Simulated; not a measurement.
# CaMgBr4 (model structure): convergence and level of theory in optics

How far do the settings move the optical read-outs of CaMgBr4 (model structure)? The structure is a model built here, which may or may not match a known phase. It was built so: 1 of the 2 Ca atoms of the cell replaced by Mg in the Pnnm structure of CaBr2.

Program: an electronic-structure code. Level of theory: DFT, PBE, plane-wave PAW, default files, scalar-relativistic, independent-particle optical response without local fields. Results are calculated unless marked as measured.

## Step 1: The structure

Symmetry: P2/m, No. 10, monoclinic system. The conventional cell has a = 6.335 Å, b = 4.178 Å, c = 6.611 Å, α = 90.00°, β = 90.00°, γ = 90.00°. Br has 1 Mg at 2.77 Å and 2 Ca at 2.78 Å nearest. Nearest to Br lie 1 Ca at 2.77 Å and 2 Mg at 2.78 Å. Nearest to Ca lie 6 Br at 2.77 to 2.78 Å. Nearest to Mg lie 6 Br at 2.77 to 2.78 Å. 1 of the 2 Ca atoms of the cell replaced by Mg in the Pnnm structure of CaBr2. Farther neighbours and most contacts between anions are not listed.

## Step 2: Relaxation

Spectra hang on bond lengths, so the cell is first brought to its minimum.

This step: DFT, PBE, plane-wave PAW, default files, scalar-relativistic, relaxation.

Contents of input.yaml:

```yaml
crystal:
  lattice:
    - [6.33472596, 0.0, 0.0]
    - [0.0, 6.61085998, 0.0]
    - [0.0, 0.0, 4.17760937]
  atoms:
    - { symbol: Br, position: [0.225, 0.825, 0.5] }
    - { symbol: Br, position: [0.775, 0.175, 0.5] }
    - { symbol: Br, position: [0.725, 0.675, 0.0] }
    - { symbol: Br, position: [0.275, 0.325, 0.0] }
    - { symbol: Ca, position: [0.0, 0.0, 0.0] }
    - { symbol: Mg, position: [0.5, 0.5, 0.5] }
kpoints:
  mp_grid: { grid: [4, 4, 6] }
scf:
  occupations: { method: fermi_dirac, width: 0.05 }
hamiltonian:
  xc: pbe
  pseudopotentials: { kind: paw }
output:
  forces: true
  stress: true
relax:
  f_tol: 0.02
  max_steps: 50
  cell: {}
```

Command:

```console
$ dft run input.yaml --threads 2 --pin off --max-ram 5120MiB --backend cpu --events-out ev --progress --plain --runs-dir out
```

Numbers of over 12 decimals in the logs are rounded to 6 here.

The log of the run:

```text
Engine: dft, x86_64-unknown-linux-gnu
Pseudopotentials: kind: paw
Pseudopotential: Br, paw, valence charge 7, recommended cutoff 420 eV (normal), Br.paw
Pseudopotential: Ca, paw, valence charge 10, recommended cutoff 420 eV (normal), Ca.paw
Pseudopotential: Mg, paw, valence charge 10, recommended cutoff 420 eV (normal), Mg.paw
Functional definition: PBE
  parameter kappa = 0.804
[...]
cell:  # Å, volume = 182.8754 Å³
    - [6.498315, 0.014387, 0.0]
    - [0.015014, 6.794506, 0.0]
    - [0.0, 0.0, 4.141891]
  atoms:
    - { symbol: Br, position: [0.242372, 0.820479, 0.500000] }
    - { symbol: Br, position: [0.757628, 0.179521, 0.500000] }
    - { symbol: Br, position: [0.716359, 0.658033, 0.0] }
    - { symbol: Br, position: [0.283641, 0.341967, 0.0] }
    - { symbol: Ca, position: [0, -1.7493674360319331e-19, 0.0] }
    - { symbol: Mg, position: [0.500000, 0.5, 0.500000] }
[key lines of the parts left out:]
SCF converged after 5 iterations
Free energy (F): -14883.777913 eV
Fermi energy:    4.109059 eV
P = ⅓ Tr σ = -0.0004 GPa (-0.004 kbar)
```

Run time: 41 s. Hardware: 2 threads of Intel Xeon Platinum 8259CL at 2.50GHz (Skylake/Cascade Lake), shared host; peak memory 0.59 GiB; 79 s of CPU time.

Step by step:

| step | energy less that of the first step (eV) | largest force component (eV/Å) | pressure (GPa) | volume (Å³) |
| --- | --- | --- | --- | --- |
| 1 | 0.0000 | 0.6991 | 1.84 | 174.95 |
| 2 | -0.1310 | 0.4749 | -0.14 | 185.28 |
| 3 | -0.2354 | 0.0703 | -0.16 | 183.82 |
| 4 | -0.2377 | 0.0310 | -0.03 | 183.21 |
| 5 | -0.2388 | 0.0190 | 0.03 | 182.95 |
| 6 | -0.2393 | 0.0052 | 0.02 | 182.58 |
| 7 | -0.2395 | 0.0012 | 0.00 | 182.88 |
| 8* | -0.2399 | 0.0012 | 0.00 | 182.88 |

Relaxation steps marked * repeat the geometry before them on a plane-wave basis chosen anew for their cell, so energy and pressure can jump there.

The run keeps the 4 symmetry operations that it works with, so distortions that break them were not tested.

| cell as run | before | after | change |
| --- | --- | --- | --- |
| a (Å) | 6.335 | 6.498 | +2.6 % |
| b (Å) | 6.611 | 6.795 | +2.8 % |
| c (Å) | 4.178 | 4.142 | -0.9 % |
| γ (°) | 90.00 | 89.75 | -0.3 % |
| volume (Å³/atom) | 29.16 | 30.48 | +4.5 % |

The atoms that moved most (Å, as changes of fractional coordinates times the final cell):

| atom | dx | dy | dz | length |
| --- | --- | --- | --- | --- |
| Br4 | 0.056 | 0.115 | 0.000 | 0.128 |
| Br3 | -0.056 | -0.115 | 0.000 | 0.128 |
| Br1 | 0.113 | -0.030 | 0.000 | 0.117 |
| Br2 | -0.113 | 0.030 | 0.000 | 0.117 |

The relaxed structure:

```cif
data_structure
_symmetry_space_group_name_H-M 'P 1'
_symmetry_Int_Tables_number 1
_cell_length_a 6.4983
_cell_length_b 6.7945
_cell_length_c 4.1419
_cell_angle_alpha 90.000
_cell_angle_beta 90.000
_cell_angle_gamma 89.747
_cell_volume 182.88
loop_
_atom_site_label
_atom_site_type_symbol
_atom_site_fract_x
_atom_site_fract_y
_atom_site_fract_z
_atom_site_occupancy
Br1 Br 0.24237 0.82048 0.50000 1
Br2 Br 0.75763 0.17952 0.50000 1
Br3 Br 0.71636 0.65803 0.00000 1
Br4 Br 0.28364 0.34197 0.00000 1
Ca5 Ca 0.00000 0.00000 0.00000 1
Mg6 Mg 0.50000 0.50000 0.50000 1
```

The relaxation ends with a largest force component of 0.0012 eV/Å and a pressure of 0.00 GPa.

## Step 3: Spectrum

With the density converged, the vertical transitions are summed over the zone.

This step: DFT, PBE, plane-wave PAW, default files, scalar-relativistic, independent-particle optical response without local fields.

Contents of input.yaml:

```yaml
crystal:
  lattice:
    - [6.4983153679, 0.0143872806, 0.0]
    - [0.0150144297, 6.7945055753, 0.0]
    - [0.0, 0.0, 4.1418913402]
  atoms:
    - { symbol: Br, position: [0.2423716921, 0.8204793598, 0.5] }
    - { symbol: Br, position: [0.7576283079, 0.1795206402, 0.5] }
    - { symbol: Br, position: [0.7163591357, 0.6580334204, 0.0] }
    - { symbol: Br, position: [0.2836408643, 0.3419665796, 0.0] }
    - { symbol: Ca, position: [0.0, 0.0, 0.0] }
    - { symbol: Mg, position: [0.5, 0.5, 0.5] }
kpoints:
  mp_grid: { grid: [4, 4, 6] }
scf:
  occupations: { method: fixed }
hamiltonian:
  xc: pbe
  pseudopotentials: { kind: paw }
output:
  optics:
    e_range: [0, 20]
    de: 0.05
    sigma: 0.1
    nscf_kmesh: { grid: [4, 4, 6] }
    bands: auto
```

The log of the run:

```text
[...]
Crystal: 6 atoms, lattice volume = 182.875 Å³
Basis set: ecut = 420 eV, 3567 PW (Γ)
Bands: 30, of which v1, the nominal top of the filled ones, is band 24 counted from 1 (23 counted from 0)
[...]
k-points: 40 of 96
[...]
SCF 1 converged in 9 iterations: F = -14883.778220 eV  dr2 = 2.69e-12
[...]
SCF converged after 9 iterations
Free energy (F): -14883.778220 eV
[...]
Fermi energy:    2.272241 eV
[...]
(head of the table of spectra)
# eps_inf(xx yy zz) = 3.674816 3.666717 3.751468
# eps_inf_bands = all
# eps_inf_summed_bands(xx yy zz) = 3.666864 3.658759 3.743654
# eps_inf_completed(xx yy zz) = 3.674816 3.666717 3.751468
# k_sum = mesh_cells
# eps2_relative_error = 0.0015
# eps_inf_relative_error = 0.0037
# f_sum_n_eff(xx yy zz) = 37.769420 37.771596 37.800857 of n_electrons = 48.000000
# f_sum_n_eff_momentum_only(xx yy zz) = 36.732527 36.732914 36.684929
# n_bands = 121
# n_bands_set_by = photon_energy
# valid_up_to_ev = 33.701317
# evaluated_top_ev = 111.800000
# all_electron_strengths = true
# band_completion = completed
# lanczos_steps = 7
# wanted_up_to_ev = 27.900000
# change_inside_cells = 0.0002 (estimated)
```

Wall time 2 min (2 threads); peak memory 2 GiB.

Numbers from this step:

```
electronic dielectric constant ε∞, mean over x, y and z (by symmetry where fewer were run)                                                          : 3.698
absorption onset, first axis (α over 10⁴ cm⁻¹, or the direct gap if that lies higher)                                                               : 3.680 eV
main peak of Im epsilon, first axis                                                                                                                 : 6.846 eV
photocurrent from vertical transitions in a film 500 nm thick on a perfect mirror (two passes), AM1.5G, no front reflection, all carriers collected : 0.2127 mA/cm²
least direct gap on the mesh                                                                                                                        : 3.582 eV
bands summed                                                                                                                                        : 121
spectra valid up to                                                                                                                                 : 33.70 eV
program's estimate of the k-sum error in Im epsilon                                                                                                 : 0.15 %
electrons in the f-sum                                                                                                                              : 37.77
```

The Im ε has structure finer than the step of the table below, so its rows give means over 1 eV, whole bins alone (the curve runs from 0 to 20 eV). Peaks (eV: height): E ∥ x 5.8: 5.49, 6.8: 6.17, 9.7: 4.28; E ∥ y 6.8: 6.30, 9.7: 4.02; E ∥ z 5.8: 7.02, 7.4: 6.83.

Im ε against photon energy; means over each step:

| photon energy (eV) | E ∥ x | E ∥ y | E ∥ z |
| --- | --- | --- | --- |
| 3 | 5.2e-5 | 2.2e-5 | 0 |
| 4 | 0.415 | 0.339 | 0.117 |
| 5 | 1.55 | 1.47 | 1.51 |
| 6 | 4.08 | 4.38 | 4.68 |
| 7 | 5.32 | 5.28 | 5.68 |
| 8 | 4.33 | 4.19 | 5.15 |
| 9 | 3.46 | 3.40 | 3.80 |
| 10 | 3.93 | 3.72 | 3.48 |
| 11 | 3.10 | 3.45 | 3.18 |
| 12 | 2.25 | 2.35 | 2.12 |
| 13 | 1.39 | 1.35 | 1.31 |
| 14 | 1.14 | 1.06 | 0.937 |
| 15 | 0.873 | 0.831 | 0.768 |
| 16 | 0.786 | 0.704 | 0.742 |
| 17 | 0.646 | 0.634 | 0.661 |
| 18 | 0.550 | 0.573 | 0.576 |
| 19 | 0.439 | 0.492 | 0.419 |

## Step 4: Line shape, Methfessel-Paxton

The broadening is typed; it stands in for lifetimes and for the finite mesh, and it sets peak heights.

Changes to input.yaml since step 3:

```diff
@@ -23,3 +23,4 @@
     de: 0.05
-    sigma: 0.1
+    sigma: 0.05
+    scheme: methfessel_paxton
     nscf_kmesh: { grid: [4, 4, 6] }
```

The log of the run:

```text
[...]
Crystal: 6 atoms, lattice volume = 182.875 Å³
Basis set: ecut = 420 eV, 3567 PW (Γ)
Bands: 30, of which v1, the nominal top of the filled ones, is band 24 counted from 1 (23 counted from 0)
[...]
k-points: 40 of 96
[...]
SCF 1 converged in 9 iterations: F = -14883.778220 eV  dr2 = 2.69e-12
[...]
SCF converged after 9 iterations
Free energy (F): -14883.778220 eV
[...]
Fermi energy:    2.272241 eV
[...]
(head of the table of spectra)
# eps_inf(xx yy zz) = 3.674565 3.666472 3.751219
# eps_inf_bands = all
# eps_inf_summed_bands(xx yy zz) = 3.666613 3.658515 3.743405
# eps_inf_completed(xx yy zz) = 3.674565 3.666472 3.751219
# k_sum = mesh_cells
# eps2_relative_error = 0.0005
# eps_inf_relative_error = 0.0037
# f_sum_n_eff(xx yy zz) = 37.769908 37.771827 37.801360 of n_electrons = 48.000000
# f_sum_n_eff_momentum_only(xx yy zz) = 36.732643 36.733029 36.685051
# n_bands = 121
# n_bands_set_by = photon_energy
# valid_up_to_ev = 33.795085
# evaluated_top_ev = 111.250000
# all_electron_strengths = true
# band_completion = completed
# lanczos_steps = 7
# wanted_up_to_ev = 27.762500
# change_inside_cells = 0.0002 (estimated)
```

Run time: 4.1 min. Hardware: 2 threads; peak memory 2 GiB; 8.2 min of CPU time.

Numbers from this step:

* electronic dielectric constant ε∞, mean over x, y and z (by symmetry where fewer were run): 3.697
* absorption onset, first axis (α over 10⁴ cm⁻¹, or the direct gap if that lies higher): 3.689 eV
* main peak of Im epsilon, first axis: 6.833 eV
* photocurrent from vertical transitions in a film 500 nm thick on a perfect mirror (two passes), AM1.5G, no front reflection, all carriers collected: 0.1753 mA/cm²
* spectra valid up to: 33.80 eV
* program's estimate of the k-sum error in Im epsilon: 0.05 %

The Im ε, E ∥ x has structure finer than the step of the table below, so its rows give means over 0.5 eV, whole bins alone (the curve runs from 0 to 20 eV). Peaks (eV: height): base run 5.85: 5.49, 6.85: 6.17, 9.65: 4.28; line shape, Methfessel-Paxton 5.80: 6.15, 6.85: 6.60, 7.65: 5.54, 9.65: 4.41.

The runs together, line E ∥ x. Im ε, E ∥ x against photon energy; means over each step:

| photon energy (eV) | base run | line shape, Methfessel-Paxton |
| --- | --- | --- |
| 3.0 | 0 | 0 |
| 3.5 | 0.0376 | 0.0292 |
| 4.0 | 0.455 | 0.462 |
| 4.5 | 0.738 | 0.733 |
| 5.0 | 1.61 | 1.62 |
| 5.5 | 2.85 | 2.76 |
| 6.0 | 4.38 | 4.45 |
| 6.5 | 4.51 | 4.47 |
| 7.0 | 5.54 | 5.59 |
| 7.5 | 5.29 | 5.32 |
| 8.0 | 4.40 | 4.41 |
| 8.5 | 3.14 | 3.10 |
| 9.0 | 3.41 | 3.42 |
| 9.5 | 4.04 | 4.05 |
| 10.0 | 3.86 | 3.84 |
| 10.5 | 3.67 | 3.69 |
| 11.0 | 3.05 | 3.03 |
| 11.5 | 2.74 | 2.75 |
| 12.0 | 2.22 | 2.21 |
| 12.5 | 1.73 | 1.73 |
| 13.0 | 1.34 | 1.33 |
| 13.5 | 1.35 | 1.36 |
| 14.0 | 1.12 | 1.12 |
| 14.5 | 0.916 | 0.912 |
| 15.0 | 0.879 | 0.880 |
| 15.5 | 0.822 | 0.818 |
| 16.0 | 0.800 | 0.804 |
| 16.5 | 0.711 | 0.712 |
| 17.0 | 0.644 | 0.644 |
| 17.5 | 0.602 | 0.602 |
| 18.0 | 0.553 | 0.553 |
| 18.5 | 0.485 | 0.483 |
| 19.0 | 0.437 | 0.437 |
| 19.5 | 0.398 | 0.397 |

ε∞ stays at 3.70, the least direct gap stays at 3.58 eV, the onset goes from 3.68 to 3.69 eV and the main peak hardly moves (6.846 to 6.833 eV), at 2.0 times the base run's time.

## Step 5: Functional r2SCAN

Against step 3, at the same geometry, the functional and the cutoff change.

One rung up from the GGA: a meta-GGA.

This step: DFT, r2SCAN, plane-wave PAW, default files, scalar-relativistic, independent-particle optical response without local fields.

Changes to input.yaml since step 4:

```diff
@@ -17,3 +17,3 @@
 hamiltonian:
-  xc: pbe
+  xc: r2scan
   pseudopotentials: { kind: paw }
@@ -23,4 +23,3 @@
     de: 0.05
-    sigma: 0.05
-    scheme: methfessel_paxton
+    sigma: 0.1
     nscf_kmesh: { grid: [4, 4, 6] }
```

Total energies of two functionals don't compare. The cutoff isn't typed and follows the default for these files.

The log of the run:

```text
[...]
Crystal: 6 atoms, lattice volume = 182.875 Å³
Basis set: ecut = 500 eV, 4667 PW (Γ), exchange–correlation on 192×200×128 points (64 copies of the dense FFT grid, shifted against one another)
Bands: 30, of which v1, the nominal top of the filled ones, is band 24 counted from 1 (23 counted from 0)
[...]
k-points: 40 of 96
[...]
SCF 1 converged in 9 iterations: F = -14931.322004 eV  dr2 = 6.06e-12
[...]
SCF converged after 9 iterations
Free energy (F): -14931.322004 eV
[...]
Fermi energy:    1.907024 eV
[...]
(head of the table of spectra)
# eps_inf(xx yy zz) = 3.331865 3.326684 3.401709
# eps_inf_bands = all
# eps_inf_summed_bands(xx yy zz) = 3.324324 3.319143 3.394295
# eps_inf_completed(xx yy zz) = 3.331865 3.326684 3.401709
# k_sum = mesh_cells
# eps2_relative_error = 0.0015
# eps_inf_relative_error = 0.0037
# f_sum_n_eff(xx yy zz) = 39.661123 39.665020 39.694554 of n_electrons = 48.000000
# f_sum_n_eff_momentum_only(xx yy zz) = 35.073983 35.075220 35.030462
# n_bands = 121
# n_bands_set_by = photon_energy
# valid_up_to_ev = 35.237202
# evaluated_top_ev = 116.300000
# all_electron_strengths = true
# band_completion = completed
# lanczos_steps = 7
# wanted_up_to_ev = 29.100000
# change_inside_cells = 0.0001 (estimated)
```

Elapsed: 4.1 min, on 2 threads; peak memory 2.5 GiB; 8 min of CPU time.

This step gave:

* electronic dielectric constant ε∞, mean over x, y and z (by symmetry where fewer were run): 3.353
* absorption onset, first axis (α over 10⁴ cm⁻¹, or the direct gap if that lies higher): 4.412 eV
* main peak of Im epsilon, first axis: 7.580 eV
* least direct gap on the mesh: 4.298 eV
* spectra valid up to: 35.24 eV
* program's estimate of the k-sum error in Im epsilon: 0.15 %
* electrons in the f-sum: 39.66

The Im ε, E ∥ x has structure finer than the step of the table below, so its rows give means over 0.5 eV, whole bins alone (the curve runs from 0 to 20 eV). Peaks (eV: height): base run 5.85: 5.49, 6.85: 6.17, 9.65: 4.28; functional r2SCAN 6.45: 4.67, 7.60: 5.51, 8.30: 5.33, 10.35: 4.06.

The runs together, line E ∥ x. The Im ε, E ∥ x by photon energy; means over each step:

| photon energy (eV) | base run | functional r2SCAN |
| --- | --- | --- |
| 3.0 | 0 | 0 |
| 3.5 | 0.0376 | 0 |
| 4.0 | 0.455 | 1.8e-4 |
| 4.5 | 0.738 | 0.189 |
| 5.0 | 1.61 | 0.489 |
| 5.5 | 2.85 | 0.962 |
| 6.0 | 4.38 | 2.12 |
| 6.5 | 4.51 | 3.92 |
| 7.0 | 5.54 | 3.53 |
| 7.5 | 5.29 | 4.96 |
| 8.0 | 4.40 | 4.67 |
| 8.5 | 3.14 | 4.88 |
| 9.0 | 3.41 | 3.47 |
| 9.5 | 4.04 | 3.05 |
| 10.0 | 3.86 | 3.70 |
| 10.5 | 3.67 | 3.87 |
| 11.0 | 3.05 | 3.68 |
| 11.5 | 2.74 | 3.27 |
| 12.0 | 2.22 | 2.76 |
| 12.5 | 1.73 | 2.43 |
| 13.0 | 1.34 | 1.99 |
| 13.5 | 1.35 | 1.49 |
| 14.0 | 1.12 | 1.31 |
| 14.5 | 0.916 | 1.31 |
| 15.0 | 0.879 | 0.992 |
| 15.5 | 0.822 | 0.906 |
| 16.0 | 0.800 | 0.870 |
| 16.5 | 0.711 | 0.841 |
| 17.0 | 0.644 | 0.776 |
| 17.5 | 0.602 | 0.706 |
| 18.0 | 0.553 | 0.629 |
| 18.5 | 0.485 | 0.583 |
| 19.0 | 0.437 | 0.534 |
| 19.5 | 0.398 | 0.465 |

ε∞ goes from 3.70 to 3.35, the least direct gap goes from 3.58 to 4.30 eV, the onset goes from 3.68 to 4.41 eV and the main peak goes from 6.85 to 7.58 eV, at 2.0 times the base run's time.

## Step 6: Functional revpbe

Against step 3, at the same geometry, the functional changes.

This step: DFT, revPBE, plane-wave PAW, default files, scalar-relativistic, independent-particle optical response without local fields.

Changes to input.yaml since step 5:

```diff
@@ -17,3 +17,3 @@
 hamiltonian:
-  xc: r2scan
+  xc: revpbe
   pseudopotentials: { kind: paw }
```

The log of the run:

```text
[...]
Crystal: 6 atoms, lattice volume = 182.875 Å³
Basis set: ecut = 420 eV, 3567 PW (Γ)
Bands: 30, of which v1, the nominal top of the filled ones, is band 24 counted from 1 (23 counted from 0)
[...]
k-points: 40 of 96
[...]
SCF 1 converged in 10 iterations: F = -14906.814535 eV  dr2 = 1.62e-12
[...]
SCF converged after 10 iterations
Free energy (F): -14906.814535 eV
[...]
Fermi energy:    2.359125 eV
[...]
(head of the table of spectra)
# eps_inf(xx yy zz) = 3.580301 3.572017 3.653819
# eps_inf_bands = all
# eps_inf_summed_bands(xx yy zz) = 3.572398 3.564109 3.646056
# eps_inf_completed(xx yy zz) = 3.580301 3.572017 3.653819
# k_sum = mesh_cells
# eps2_relative_error = 0.0015
# eps_inf_relative_error = 0.0037
# f_sum_n_eff(xx yy zz) = 37.761670 37.763725 37.792491 of n_electrons = 48.000000
# f_sum_n_eff_momentum_only(xx yy zz) = 36.752509 36.752647 36.704661
# n_bands = 121
# n_bands_set_by = photon_energy
# valid_up_to_ev = 33.887039
# evaluated_top_ev = 112.100000
# all_electron_strengths = true
# band_completion = completed
# lanczos_steps = 7
# wanted_up_to_ev = 27.950000
# change_inside_cells = 0.0002 (estimated)
```

Run time: 2.3 min. Hardware: 2 threads; peak memory 2 GiB.

Read-outs, printed or worked out from the files:

| Item | Value |
| --- | --- |
| electronic dielectric constant ε∞, mean over x, y and z (by symmetry where fewer were run) | 3.602 |
| absorption onset, first axis (α over 10⁴ cm⁻¹, or the direct gap if that lies higher) | 3.849 eV |
| main peak of Im epsilon, first axis | 6.921 eV |
| least direct gap on the mesh | 3.748 eV |
| spectra valid up to | 33.89 eV |
| electrons in the f-sum | 37.76 |

The Im ε, E ∥ x has structure finer than the step of the table below, so its rows give means over 0.5 eV, whole bins alone (the curve runs from 0 to 20 eV). Peaks (eV: height): base run 5.85: 5.49, 6.85: 6.17, 9.65: 4.28; functional revpbe 5.90: 5.25, 6.90: 6.05, 7.60: 5.27, 9.85: 4.26.

The runs together, line E ∥ x. Im ε, E ∥ x against photon energy; means over each step:

| photon energy (eV) | base run | functional revpbe |
| --- | --- | --- |
| 3.0 | 0 | 0 |
| 3.5 | 0.0376 | 0.00140 |
| 4.0 | 0.455 | 0.286 |
| 4.5 | 0.738 | 0.628 |
| 5.0 | 1.61 | 1.23 |
| 5.5 | 2.85 | 2.34 |
| 6.0 | 4.38 | 4.34 |
| 6.5 | 4.51 | 4.08 |
| 7.0 | 5.54 | 5.44 |
| 7.5 | 5.29 | 5.00 |
| 8.0 | 4.40 | 4.38 |
| 8.5 | 3.14 | 3.26 |
| 9.0 | 3.41 | 3.24 |
| 9.5 | 4.04 | 3.90 |
| 10.0 | 3.86 | 3.97 |
| 10.5 | 3.67 | 3.79 |
| 11.0 | 3.05 | 3.23 |
| 11.5 | 2.74 | 2.85 |
| 12.0 | 2.22 | 2.39 |
| 12.5 | 1.73 | 1.87 |
| 13.0 | 1.34 | 1.42 |
| 13.5 | 1.35 | 1.39 |
| 14.0 | 1.12 | 1.21 |
| 14.5 | 0.916 | 0.951 |
| 15.0 | 0.879 | 0.914 |
| 15.5 | 0.822 | 0.841 |
| 16.0 | 0.800 | 0.821 |
| 16.5 | 0.711 | 0.740 |
| 17.0 | 0.644 | 0.661 |
| 17.5 | 0.602 | 0.610 |
| 18.0 | 0.553 | 0.562 |
| 18.5 | 0.485 | 0.489 |
| 19.0 | 0.437 | 0.433 |
| 19.5 | 0.398 | 0.394 |

ε∞ goes from 3.70 to 3.60, the least direct gap goes from 3.58 to 3.75 eV, the onset goes from 3.68 to 3.85 eV and the main peak goes from 6.85 to 6.92 eV, at about the same cost.

[end of part 1 of 2]

[Logs are printed without paths, hosts, clocks, repeated set-up lines and the standing remarks that a program may print on its own settings, such as how far it seeks lower states.]

[Hosts, paths, dates, database ids (printed as entryN), source tags and the programs' standing remarks are cut or masked in the printed files.]
